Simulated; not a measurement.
# Angle-resolved view of bilayer ZrBrN, part 2 of 4

Aim: the bands that angle-resolved photoemission would see on bilayer ZrBrN, and the vacuum level.

DFT, PBEsol, plane-wave PAW, default files, scalar-relativistic.

So far, gap on the k-mesh (eV): step 3 (relaxing the atoms) 1.49.

## (4) Layer-resolved bands, DOS and potential

This is the main run. States are solved along the surface zone's path and weighed by where they lie along the normal, since photoemission sees the top layers.

The input, input.yaml:

```yaml
crystal:
  lattice:
    - [3.654122004, 0.0, 0.0]
    - [-1.827061002, 3.164562484, 0.0]
    - [0.0, 0.0, 31.7059839513]
  atoms:
    - { symbol: Br, position: [0.6666666667, 0.3333333333, 0.7482623082] }
    - { symbol: Zr, position: [0.0, 0.0, 0.6871072285] }
    - { symbol: "N", position: [0.3333333333, 0.6666666667, 0.673997087] }
    - { symbol: "N", position: [0.0, 0.0, 0.6199962195] }
    - { symbol: Zr, position: [0.3333333333, 0.6666666667, 0.6068970397] }
    - { symbol: Br, position: [0.6666666667, 0.3333333333, 0.5461019869] }
    - { symbol: Br, position: [0.0, 0.0, 0.4538980131] }
    - { symbol: Zr, position: [0.3333333333, 0.6666666667, 0.3931029603] }
    - { symbol: "N", position: [0.6666666667, 0.3333333333, 0.3800037805] }
    - { symbol: "N", position: [0.3333333333, 0.6666666667, 0.326002913] }
    - { symbol: Zr, position: [0.6666666667, 0.3333333333, 0.3128927715] }
    - { symbol: Br, position: [0.0, 0.0, 0.2517376918] }
kpoints:
  mp_grid: { grid: [12, 12, 1] }
scf:
  occupations: { method: fermi_dirac, width: 0.02 }
  n_extra_bands: 13
hamiltonian:
  xc: pbesol
  pseudopotentials: { kind: paw }
output:
  forces: true
  write_potential: true
  volumetric_format: []
  efg: { contact_densities: true }
  dos:
    projected: true
    de: 0.05
    e_range: [-30, 12]
    method: { smearing: { sigma: 0.12, scheme: gaussian } }
  eigenstates:
    kpoints:
      - [0.33333333, 0.33333333, 0.0]
      - [0.3125, 0.3125, 0.0]
      - [0.29166667, 0.29166667, 0.0]
      - [0.27083333, 0.27083333, 0.0]
      - [0.25, 0.25, 0.0]
      - [0.22916667, 0.22916667, 0.0]
      # [... 30 more points ...]
      - [0.375, 0.25, 0.0]
      - [0.35416667, 0.29166667, 0.0]
    e_range: [-8.0, 6.0]
    unfold:
      supercell_matrix: [[1, 0, 0], [0, 1, 0], [0, 0, 1]]
      layers:
        axis: 3
        edges: [0.125578, 0.353003, 0.398733, 0.601267, 0.646996, 0.874421]
```

Run with:

```bash
dft run input.yaml --threads 4 --pin off --max-ram 12288MiB --backend cpu --events-out ev --progress --plain --runs-dir out
```

Numbers of over 12 decimals in the logs are rounded to 6 here.

The program printed:

```text
[...]
Zr: output.efg is read without spin–orbit coupling, which moves field gradients at and beside such atoms by some per cent and up to a factor of two; PAW files take it under magnetization.noncollinear and magnetization.spin_orbit
[...]
Crystal: 12 atoms, lattice volume = 366.638 Å³
Basis set: ecut = 420 eV, 7041 PW (Γ), exchange–correlation on 50×50×432 points (8 copies of the dense FFT grid, shifted against one another)
Bands: 61, of which v1, the nominal top of the filled ones, is band 48 counted from 1 (47 counted from 0)
Symmetry: 12 space group operations
[...]
k-points: 19 of 144
[...]
SCF iter   1: F=—  HF=-28995.255845 eV  |F-HF|=—  |Δ(HF+E_count)|=         —  Δρ=8.01e-3  dr2=3.13e-1  ethr=1.77e-3  ⟨swp⟩=8.6  Hψ=5559  notcnv=0  defer=8
[...]
SCF iter   9: F=-28995.203383 eV  HF=-28995.203383 eV  |F-HF|=6.63e-8  |Δ(HF+E_count)|=   3.54e-7  Δρ=4.61e-6  dr2=9.66e-8  ethr=1.04e-10  ⟨swp⟩=22.8  Hψ=11356  notcnv=0
SCF 1 converged in 9 iterations: F = -28995.203383 eV  dr2 = 9.66e-8
[...]
SCF converged after 9 iterations
Free energy (F): -28995.203383 eV
[...]
Internal energy: -28995.203383 eV  (E = F + TS)
E sigma→0 (E₀):  -28995.203383 eV
Fermi energy:    3.440226 eV
[...]
--- Forces (eV/Å), atoms counted from 1 ---
  atom   1  Br     0.00000000    -0.00000000     0.08478698
  atom   2  Zr     0.00000000    -0.00000000     0.07256513
  atom   3  N      0.00000000     0.00000000     0.02178490
  atom   4  N      0.00000000    -0.00000000    -0.00839717
  atom   5  Zr     0.00000000     0.00000000     0.01994602
  atom   6  Br    -0.00000000     0.00000000     0.00453994
  atom   7  Br     0.00000000    -0.00000000    -0.00453994
  atom   8  Zr     0.00000000    -0.00000000    -0.01994602
  atom   9  N      0.00000000     0.00000000     0.00839717
  atom  10  N      0.00000000    -0.00000000    -0.02178490
  atom  11  Zr     0.00000000     0.00000000    -0.07256513
  atom  12  Br     0.00000000     0.00000000    -0.08478698
  max |Σ_I F_I| component: 5.09e-17 eV/Å
--- PAW observables at the nuclei: V_zz in 10²¹ V/m², potentials from the cell's mean, atoms counted from 1 ---
  atom   1  Br V_zz =    +6.492038   η = 0.0000   by run symmetry: allowed
            electrostatic potential = -4904.534911 V   contact ρ = 292714.181592 e/Å³
  atom   2  Zr V_zz =    +2.037216   η = 0.0000   by run symmetry: allowed
            electrostatic potential = -5916.889371 V   contact ρ = 489716.734797 e/Å³
  atom   3  N  V_zz =    -0.860912   η = 0.0000   by run symmetry: allowed
            electrostatic potential = -510.635298 V   contact ρ = 1405.222319 e/Å³
  atom   4  N  V_zz =    -0.852297   η = 0.0000   by run symmetry: allowed
            electrostatic potential = -510.640189 V   contact ρ = 1405.224992 e/Å³
  atom   5  Zr V_zz =    +2.137448   η = 0.0000   by run symmetry: allowed
            electrostatic potential = -5916.898109 V   contact ρ = 489716.750931 e/Å³
  atom   6  Br V_zz =    +5.781994   η = 0.0000   by run symmetry: allowed
            electrostatic potential = -4904.488056 V   contact ρ = 292714.993828 e/Å³
  atom   7  Br V_zz =    +5.781994   η = 0.0000   by run symmetry: allowed
            electrostatic potential = -4904.488056 V   contact ρ = 292714.993828 e/Å³
  atom   8  Zr V_zz =    +2.137448   η = 0.0000   by run symmetry: allowed
            electrostatic potential = -5916.898109 V   contact ρ = 489716.750931 e/Å³
  atom   9  N  V_zz =    -0.852297   η = 0.0000   by run symmetry: allowed
            electrostatic potential = -510.640189 V   contact ρ = 1405.224992 e/Å³
  atom  10  N  V_zz =    -0.860912   η = 0.0000   by run symmetry: allowed
            electrostatic potential = -510.635298 V   contact ρ = 1405.222319 e/Å³
  atom  11  Zr V_zz =    +2.037216   η = 0.0000   by run symmetry: allowed
            electrostatic potential = -5916.889371 V   contact ρ = 489716.734797 e/Å³
  atom  12  Br V_zz =    +6.492038   η = 0.0000   by run symmetry: allowed
            electrostatic potential = -4904.534911 V   contact ρ = 292714.181592 e/Å³
--- Band table (eV; the first three rows and the last of 19) ---
  k-point 0: bands = [... 44 lower, 2.0047, 2.0047, 2.4197, 2.7001, 5.2137, 5.2137, 5.2165, 5.2165, ... 9 higher]
  k-point 1: bands = [... 44 lower, 1.8961, 1.9624, 2.5215, 2.6648, 5.2782, 5.2882, 5.3314, 5.3558, ... 9 higher]
  k-point 2: bands = [... 44 lower, 1.7317, 1.8224, 2.4241, 2.4617, 5.4287, 5.4445, 5.5160, 5.5825, ... 9 higher]
  k-point 18: bands = [... 44 lower, 1.1801, 1.1801, 2.2753, 2.2753, 4.1940, 4.1940, 5.4247, 5.4247, ... 9 higher]
```

Wall time 14 s (4 threads of Intel Xeon Platinum 8488C (Sapphire Rapids), shared host); peak memory 1.2 GiB; 54 s of CPU time.

Numbers from this step:

```yaml
free_energy: -28995.2034 eV
fermi_energy: 3.440 eV
zero_of_energy: valence-band maximum
share_of_occupied_states_in_no_projected_shell: 0.004 of the occupied states in the window
upper_vacuum_level_less_the_lowest_empty_level_kohn_sham_affinity: 4.665 eV
```

A(k,E), total over k along the path and E. Zero: valence-band maximum.

Values in eV⁻¹, 12 rows by 16 columns, each cell a mean:
```
5.5 5.7 4.2 2.6 2.9 3.3 2.2 2.5 3.7 3.0 4.2 4.9 5.1 5.3 5.8 5.5
0.9 1.9 3.8 4.5 4.6 4.2 5.0 4.7 3.9 4.0 4.5 4.7 4.1 3.6 1.7 0.8
1.8 1.6 2.0 1.9 2.5 3.7 4.2 4.1 3.4 2.3 1.3 1.1 1.8 1.9 1.5 1.8
1.8 1.4 0.3 0.3 0.3 0.4 0.5 0.4 0.3 0.3 0.2 0.2 0.2 0.5 1.6 1.8
0.4 0.3 0.3 0.3 0.4 0.8 1.0 0.9 0.6 0.3 0.3 0.3 0.3 0.3 0.3 0.4
2.0 2.1 2.1 2.2 2.7 4.2 6.5 5.5 3.5 2.6 2.2 2.1 2.2 2.5 2.3 2.0
4.1 4.9 5.8 5.9 5.8 5.3 3.0 4.0 5.7 5.6 6.2 6.4 6.2 4.9 4.4 4.0
6.3 5.0 4.4 4.9 4.8 2.5 1.9 2.1 3.4 5.2 4.3 4.2 4.8 5.4 5.8 6.4
6.4 6.8 6.5 5.8 5.5 6.3 6.8 6.6 6.1 5.7 6.6 6.5 5.9 6.3 6.7 6.4
3.9 3.9 4.0 3.8 3.7 3.8 3.9 3.9 3.7 3.4 3.2 2.6 2.3 2.5 3.2 3.8
0.3 0.3 0.3 0.3 0.3 0.3 0.3 0.3 0.3 0.4 0.5 1.2 1.6 1.4 0.6 0.3
0.1 0.1 0.1 0.1 0.1 0.1 0.1 0.1 0.1 0.1 0.1 0.1 0.2 0.1 0.1 0.1
```
Columns: k along the path (Å⁻¹) from 0 to 2.71; rows upwards: E (eV) from -6.96 to 4.96.

A(k,E), top over k along the path and E. Zero: valence-band maximum.

Ten even steps from '_' (0.02 eV⁻¹) to '@' (2.51 eV⁻¹), each cell a mean:
```
****++++==--::::====..........::==--::====++++++++**********
====++++====--::..--++==----====::::--==============++++====
______::--==++++++====++**++==----------====----==--..______
....::::::::::----====--------============++++==::::::::....
::......::::::::::--++++++++++==--::..________..::..__....::
____..::________________....______________________..::..____
::::..________________________________________________..::::
____________________________________________________________
____________________________________________________________
......______....::::----------::::....________________......
..::::------::::::--++%%@@@@**==------------------==--::::..
------========++++++**==::--++**++++++++++******++====------
====++**######******::......::==******######****++++========
**++==========++==::::::::::::::--======----------++**++++**
####**==----====++==--::::::::--++++==----==++****++**%%%%##
****########**++==++**##%%####++====**####************++****
==++++++++++++++****####%%%%####**++++++++++++======++++++==
--------------------::::....::::------::..............::----
______________________________________..::::::::::::::..____
____________________________________________________________
____________________________________________________________
____________________________________________________________
```
Columns: k along the path (Å⁻¹) from 0 to 2.71; rows upwards: E (eV) from -6.96 to 4.96.

A(k,E), middle over k along the path and E. Zero: valence-band maximum.

Ten even steps from '0' (0.02 eV⁻¹) to '9' (3.90 eV⁻¹), each cell a mean:
```
333322112200000132122333343333
333322211132223211223333333333
000122233223433222222211221000
001111112222222222222222101100
100001111233333221000000000001
000000000000000000000000000000
000000000000000000000000000000
000000000000000000000000000000
000000000000000000000000000000
000000011222222211000000000000
000111112357995332221111111000
222233466676457766543333222222
223344434532222443455555543322
333344444211111134333344444333
666433333211111234332233345666
665444432223233222344444445556
333444222223333222334443334433
433322222221112222222111111234
000000000000000000001111121100
000000000000000000000000000000
000000000000000000000000000000
000000000000000000000000000000
```
Columns: k along the path (Å⁻¹) from 0 to 2.71; rows upwards: E (eV) from -6.96 to 4.96.

Peaks of A(k,E) at the labelled points: for each region the eleven nearest the zero at most, each over 6 % of that point's highest, and the highest may be left out; weight and spread sum the levels within three half widths or 0.3 eV, so near peaks share levels. Peaks of the spectral function, the first 40 of 94 rows:

| point | weight on | E (eV) | A (1/eV) | weight near the peak | rms spread of levels (eV) |
| --- | --- | --- | --- | --- | --- |
| K | total | -4.36 | 8.662 | 4 | 0.038 |
| K | total | -3.78 | 6.491 | 5 | 0.17 |
| K | total | -3.44 | 7.997 | 6 | 0.206 |
| K | total | -2.88 | 9.932 | 6 | 0.234 |
| K | total | -2.36 | 9.037 | 4 | 0.047 |
| K | total | -1.54 | 8.908 | 4 | 0.021 |
| K | total | -0.42 | 4.566 | 2 | 0 |
| K | total | 1.5 | 4.427 | 2 | 0 |
| K | total | 2.72 | 4.461 | 2 | 0 |
| K | total | 4.38 | 8.623 | 4 | 0.037 |
| K | total | 4.92 | 6.933 | 4 | 0.092 |
| K | top | -4.34 | 2.019 | 0.918 | 0.036 |
| K | top | -3.78 | 1.601 | 1.323 | 0.175 |
| K | top | -3.44 | 2.145 | 1.458 | 0.194 |
| K | top | -2.86 | 2.797 | 1.335 | 0.146 |
| K | top | -2.36 | 2.407 | 0.988 | 0.02 |
| K | top | -1.56 | 2.207 | 0.989 | 0.02 |
| K | top | -0.42 | 1.138 | 0.499 | 0 |
| K | top | 1.5 | 1.103 | 0.498 | 0 |
| K | top | 2.72 | 1.121 | 0.502 | 0 |
| K | top | 4.4 | 2.188 | 0.982 | 0.033 |
| K | top | 4.9 | 2.079 | 1.023 | 0.08 |
| K | middle | -4.38 | 3.189 | 1.47 | 0.027 |
| K | middle | -3.46 | 3.066 | 2.012 | 0.156 |
| K | middle | -2.9 | 3.615 | 2.057 | 0.152 |
| K | middle | -2.36 | 1.564 | 0.629 | 0.057 |
| K | middle | -1.52 | 2.331 | 1.05 | 0.014 |
| K | middle | -0.42 | 0.344 | 0.123 | 0 |
| K | middle | 1.5 | 0.617 | 0.272 | 0 |
| K | middle | 2.72 | 0.838 | 0.372 | 0 |
| K | middle | 4.34 | 2.474 | 1.127 | 0.02 |
| Γ | total | -4.12 | 11.45 | 7 | 0.17 |
| Γ | total | -3.54 | 10.95 | 7 | 0.201 |
| Γ | total | -2.5 | 2.841 | 1 | 0 |
| Γ | total | -1.9 | 2.799 | 1 | 0 |
| Γ | total | -0.78 | 13.06 | 8 | 0.1 |
| Γ | total | -0.3 | 4.118 | 6 | 0.286 |
| Γ | total | -0.02 | 3.354 | 2 | 0.14 |
| Γ | total | 2.52 | 9.014 | 4 | 0.001 |
| Γ | total | 3.08 | 5.449 | 2 | 0.002 |

The DOS has structure finer than the step of the table below, so its rows give means over 1 eV, whole bins alone (the curve runs from -28.5 to 4.67 eV). Peaks (eV: height): total -26.6: 29.1, -26.2: 53.0, -14.1: 16.9, -3.7: 18.1; Br 4p -3.8: 6.24, -3.0: 6.80, -1.8: 8.73, -1.3: 7.38; N 2p -26.2: 1.01, -3.7: 6.81, -1.3: 5.19, -0.7: 4.61; Zr 4d 2.8: 6.72, 3.2: 5.89, 3.9: 7.77, 4.3: 7.88; N 2s -12.4: 10.8.

* holds the states left over by the projection beside any projected weight of its own. Table of DOS by E, zero at the valence-band maximum; means over each step; 7 of 9 lines; values in states/eV/cell:

| E (eV) | total | Br 4p | N 2p | Zr 4d | N 2s | Zr 5s | Zr 5p* |
| --- | --- | --- | --- | --- | --- | --- | --- |
| -28 | 0 | 0 | 0 | 0 | 0 | 0 | 0 |
| -27 | 6.60 | 0.0246 | 0.0933 | 0.0389 | 0.198 | 0.0425 | 0 |
| -26 | 17.4 | 0.0411 | 0.330 | 0.0424 | 0.0443 | 0.0362 | 0 |
| -25 | 0 | 0 | 0 | 0 | 0 | 0 | 0 |
| -24 | 0 | 0 | 0 | 0 | 0 | 0 | 0 |
| -23 | 0 | 0 | 0 | 0 | 0 | 0 | 0 |
| -22 | 0 | 0 | 0 | 0 | 0 | 0 | 0 |
| -21 | 0 | 0 | 0 | 0 | 0 | 0 | 0 |
| -20 | 0 | 0 | 0 | 0 | 0 | 0 | 0 |
| -19 | 0 | 0 | 0 | 0 | 0 | 0 | 0 |
| -18 | 0 | 0 | 0 | 0 | 0 | 0 | 0 |
| -17 | 0 | 0 | 0 | 0 | 0 | 0 | 0 |
| -16 | 0 | 0 | 0 | 0 | 0 | 0 | 0 |
| -15 | 1.56 | 0.00953 | 0.00558 | 0.0279 | 0.0398 | 0.264 | 0.00928 |
| -14 | 6.44 | 0.0291 | 0.0151 | 0.340 | 0.0321 | 0.293 | 0.0293 |
| -13 | 5.07 | 0.0108 | 0.0198 | 0.727 | 3.39 | 0.458 | 0.210 |
| -12 | 2.93 | 0.00523 | 0.00428 | 0.593 | 2.13 | 0.0520 | 0.131 |
| -11 | 0 | 0 | 0 | 0 | 0 | 0 | 0 |
| -10 | 0 | 0 | 0 | 0 | 0 | 0 | 0 |
| -9 | 0 | 0 | 0 | 0 | 0 | 0 | 0 |
| -8 | 0 | 0 | 0 | 0 | 0 | 0 | 0 |
| -7 | 0 | 0 | 0 | 0 | 0 | 0 | 0 |
| -6 | 3.0e-4 | 8.0e-5 | 1.0e-4 | 8.1e-5 | 0 | 3.1e-5 | 2.3e-6 |
| -5 | 3.14 | 0.861 | 1.14 | 0.807 | 0.00605 | 0.252 | 0.0289 |
| -4 | 12.3 | 4.32 | 4.26 | 3.04 | 0.0580 | 0.288 | 0.245 |
| -3 | 10.2 | 4.53 | 2.98 | 2.19 | 0.0722 | 0.221 | 0.147 |
| -2 | 11.4 | 6.60 | 2.95 | 1.50 | 0.0400 | 0.0979 | 0.167 |
| -1 | 9.71 | 4.42 | 4.00 | 1.04 | 0.0157 | 0.0532 | 0.166 |
| 0 | 1.21 | 0.365 | 0.697 | 0.110 | 0.00237 | 0.00709 | 0.0221 |
| 1 | 0.0504 | 0.00357 | 0.00517 | 0.0407 | 0 | 9.9e-5 | 6.6e-4 |
| 2 | 1.32 | 0.0418 | 0.152 | 1.08 | 0.00298 | 0.00973 | 0.0304 |
| 3 | 6.72 | 0.307 | 0.571 | 5.40 | 0.0608 | 0.115 | 0.239 |
| 4 | 8.83 | 0.678 | 0.691 | 6.67 | 0.113 | 0.120 | 0.489 |

Simulated valence spectra by photon energy, shown to 13 eV, since a deeper line would dwarf them at some energies; the 100 % can be that line's tail at the edge; this run's widths, added to any smearing of the DOS itself: Gaussian 0.45 eV, Lorentzian 0.1 eV plus 0.03 an eV of depth. Table of intensity by binding energy, zero at the valence-band maximum; values in % of the maximum within 13 eV:

```
binding energy (eV)  21.2 eV  150 eV  1486.7 eV  5414.7 eV  8047.8 eV
                 -1    0.962    1.11       1.11       1.21       1.26
                  0     8.26    8.97       7.03       7.15       7.24
                  1     62.7    66.4       61.1       62.2       62.4
                  2     88.7    94.7       96.5       96.8       97.0
                  3     76.9    78.8       78.3       76.6       77.1
                  4     82.3    81.6       74.4       69.4       69.3
                  5     20.0    19.3       18.2       18.0       18.6
                  6     1.85    2.13       2.16       2.35       2.50
                  7    0.763    1.17       1.28       1.55       1.72
                  8    0.442    1.01       1.13       1.49       1.70
                  9    0.292    1.14       1.24       1.72       2.01
                 10    0.209    1.66       1.67       2.32       2.74
                 11    0.157    3.53       3.08       3.98       4.67
                 12        -    24.6       17.1       16.0       17.3
```

Maxima picked by a test of local sharpness, so broad peaks and shoulders can be missing; peaks within 0.45 eV of a curve's cut are left out. Valence peaks, by row:

```
photon energy (eV)  binding energy (eV)  height (% of the maximum within 13 eV)  main shell  its share (%)
              21.2                 3.66                                     100       Br 4p          40.85
              21.2                 1.86                                   92.27       Br 4p          65.62
               150                26.31                                   103.2       Zr 4p          96.49
               150                14.21                                   78.74       Br 4s          92.74
               150                12.56                                   64.26        N 2s          79.43
               150                 3.66                                     100       Br 4p          46.05
               150                 1.86                                   99.13       Br 4p           69.7
              1487                26.31                                   365.2       Zr 4p          99.47
              1487                14.21                                   91.96       Br 4s          93.72
              1487                12.61                                   43.83        N 2s          63.51
              1487                 3.66                                   89.64       Br 4p          67.01
              1487                 1.86                                     100       Br 4p          86.03
              5415                26.31                                     535       Zr 4p          99.64
              5415                14.26                                   190.6       Br 4s          96.95
              5415                12.71                                   41.74        N 2s          47.24
              5415                 3.66                                   82.92       Br 4p          79.41
              5415                 1.86                                     100       Br 4p          92.32
              8048                26.31                                   578.4       Zr 4p          99.63
              8048                14.26                                   250.9       Br 4s          97.41
              8048                12.76                                   46.18       Br 4s           45.8
              8048                 3.61                                   82.66       Br 4p          80.53
              8048                 1.86                                     100       Br 4p          92.94
```

The planar mean, electrostatic potential oscillates, so the rows of the table below give means over windows of 2.35 Å about each position, cut where the curve ends. Its maxima inside the range that stand out by 2 % of the span (Å: eV): 8.8: -0.955, 11.2: 0.892, 13.5: -0.955, 15.9: 5.27, 18.2: -0.955, 20.6: 0.892, 22.9: -0.955. Its minima: 8.1: -9.10, 10.1: -16.9, 12.3: -16.9, 14.4: -9.25, 17.3: -9.25, 19.4: -16.9, 21.6: -16.9, 23.6: -9.10.

From the valence-band maximum. Planar mean, electrostatic potential against z; means over each step:

```csv
z (Å),"planar mean, electrostatic potential (eV)"
1.18,6.16
3.53,6.16
5.88,5.84
8.23,-4.12
10.58,-7.98
12.93,-8.68
15.28,-0.232
17.63,-4.56
19.98,-8.02
22.33,-8.57
24.68,0.624
27.03,6.15
29.38,6.16
```

The intensity has structure finer than the step of the table below, so its rows give means over 2 eV, whole bins alone (the curve runs from -28.5 to 1.47 eV). Peaks (eV: height): Br K-beta valence -2.1: 100.0; Br K-beta valence, E along x -2.0: 101; Br K-beta valence, E along y -2.0: 101; Br K-beta valence, E along z -2.4: 98.8; Br L3-N1 -14.2: 99.8.

Shapes are the site's partial DOS without matrix elements, which overweights lines from ligand s bands. Intensity against emission energy less the core level's binding energy, zero at the valence-band maximum; means over each step; 7 of 10 lines; values in % of the unpolarised maximum:

| emission energy less the core level's binding energy (eV) | Br K-beta valence | Br K-beta valence, E along x | Br K-beta valence, E along y | Br K-beta valence, E along z | Br L3-N1 | Zr L-beta2 | N K |
| --- | --- | --- | --- | --- | --- | --- | --- |
| -26 | 0.784 | 0.742 | 0.742 | 0.869 | 0.610 | 1.30 | 2.81 |
| -24 | 0.690 | 0.673 | 0.673 | 0.722 | 0.704 | 0.762 | 0.275 |
| -22 | 0.734 | 0.727 | 0.727 | 0.748 | 1.08 | 0.776 | 0.0923 |
| -20 | 0.884 | 0.878 | 0.878 | 0.895 | 1.96 | 1.06 | 0.0644 |
| -18 | 1.13 | 1.13 | 1.13 | 1.15 | 4.71 | 1.76 | 0.0636 |
| -16 | 1.57 | 1.55 | 1.55 | 1.59 | 23.2 | 4.40 | 0.0948 |
| -14 | 2.25 | 2.21 | 2.21 | 2.32 | 72.7 | 14.4 | 0.302 |
| -12 | 3.09 | 3.05 | 3.05 | 3.18 | 14.7 | 18.9 | 0.289 |
| -10 | 4.88 | 4.82 | 4.82 | 5.00 | 3.74 | 6.53 | 0.223 |
| -8 | 9.50 | 9.34 | 9.34 | 9.83 | 1.76 | 7.34 | 0.472 |
| -6 | 26.0 | 25.2 | 25.2 | 27.4 | 1.45 | 23.9 | 4.27 |
| -4 | 72.5 | 70.6 | 70.6 | 76.2 | 2.95 | 84.5 | 63.6 |
| -2 | 94.9 | 96.7 | 96.7 | 91.4 | 1.91 | 67.9 | 57.5 |
| 0 | 46.6 | 49.2 | 49.2 | 41.5 | 0.640 | 23.7 | 25.3 |

[end of part 2 of 4]

[Logs are printed without paths, hosts, clocks, repeated set-up lines and the standing remarks that a program may print on its own settings, such as how far it seeks lower states.]

[Hosts, paths, dates, database ids (printed as entryN), source tags and the programs' standing remarks are cut or masked in the printed files.]

[Maps of the electrostatic potential energy from the program leave out the sawtooth potential of an applied field or a dipole correction, so their vacuum need not be flat; work functions include it.]
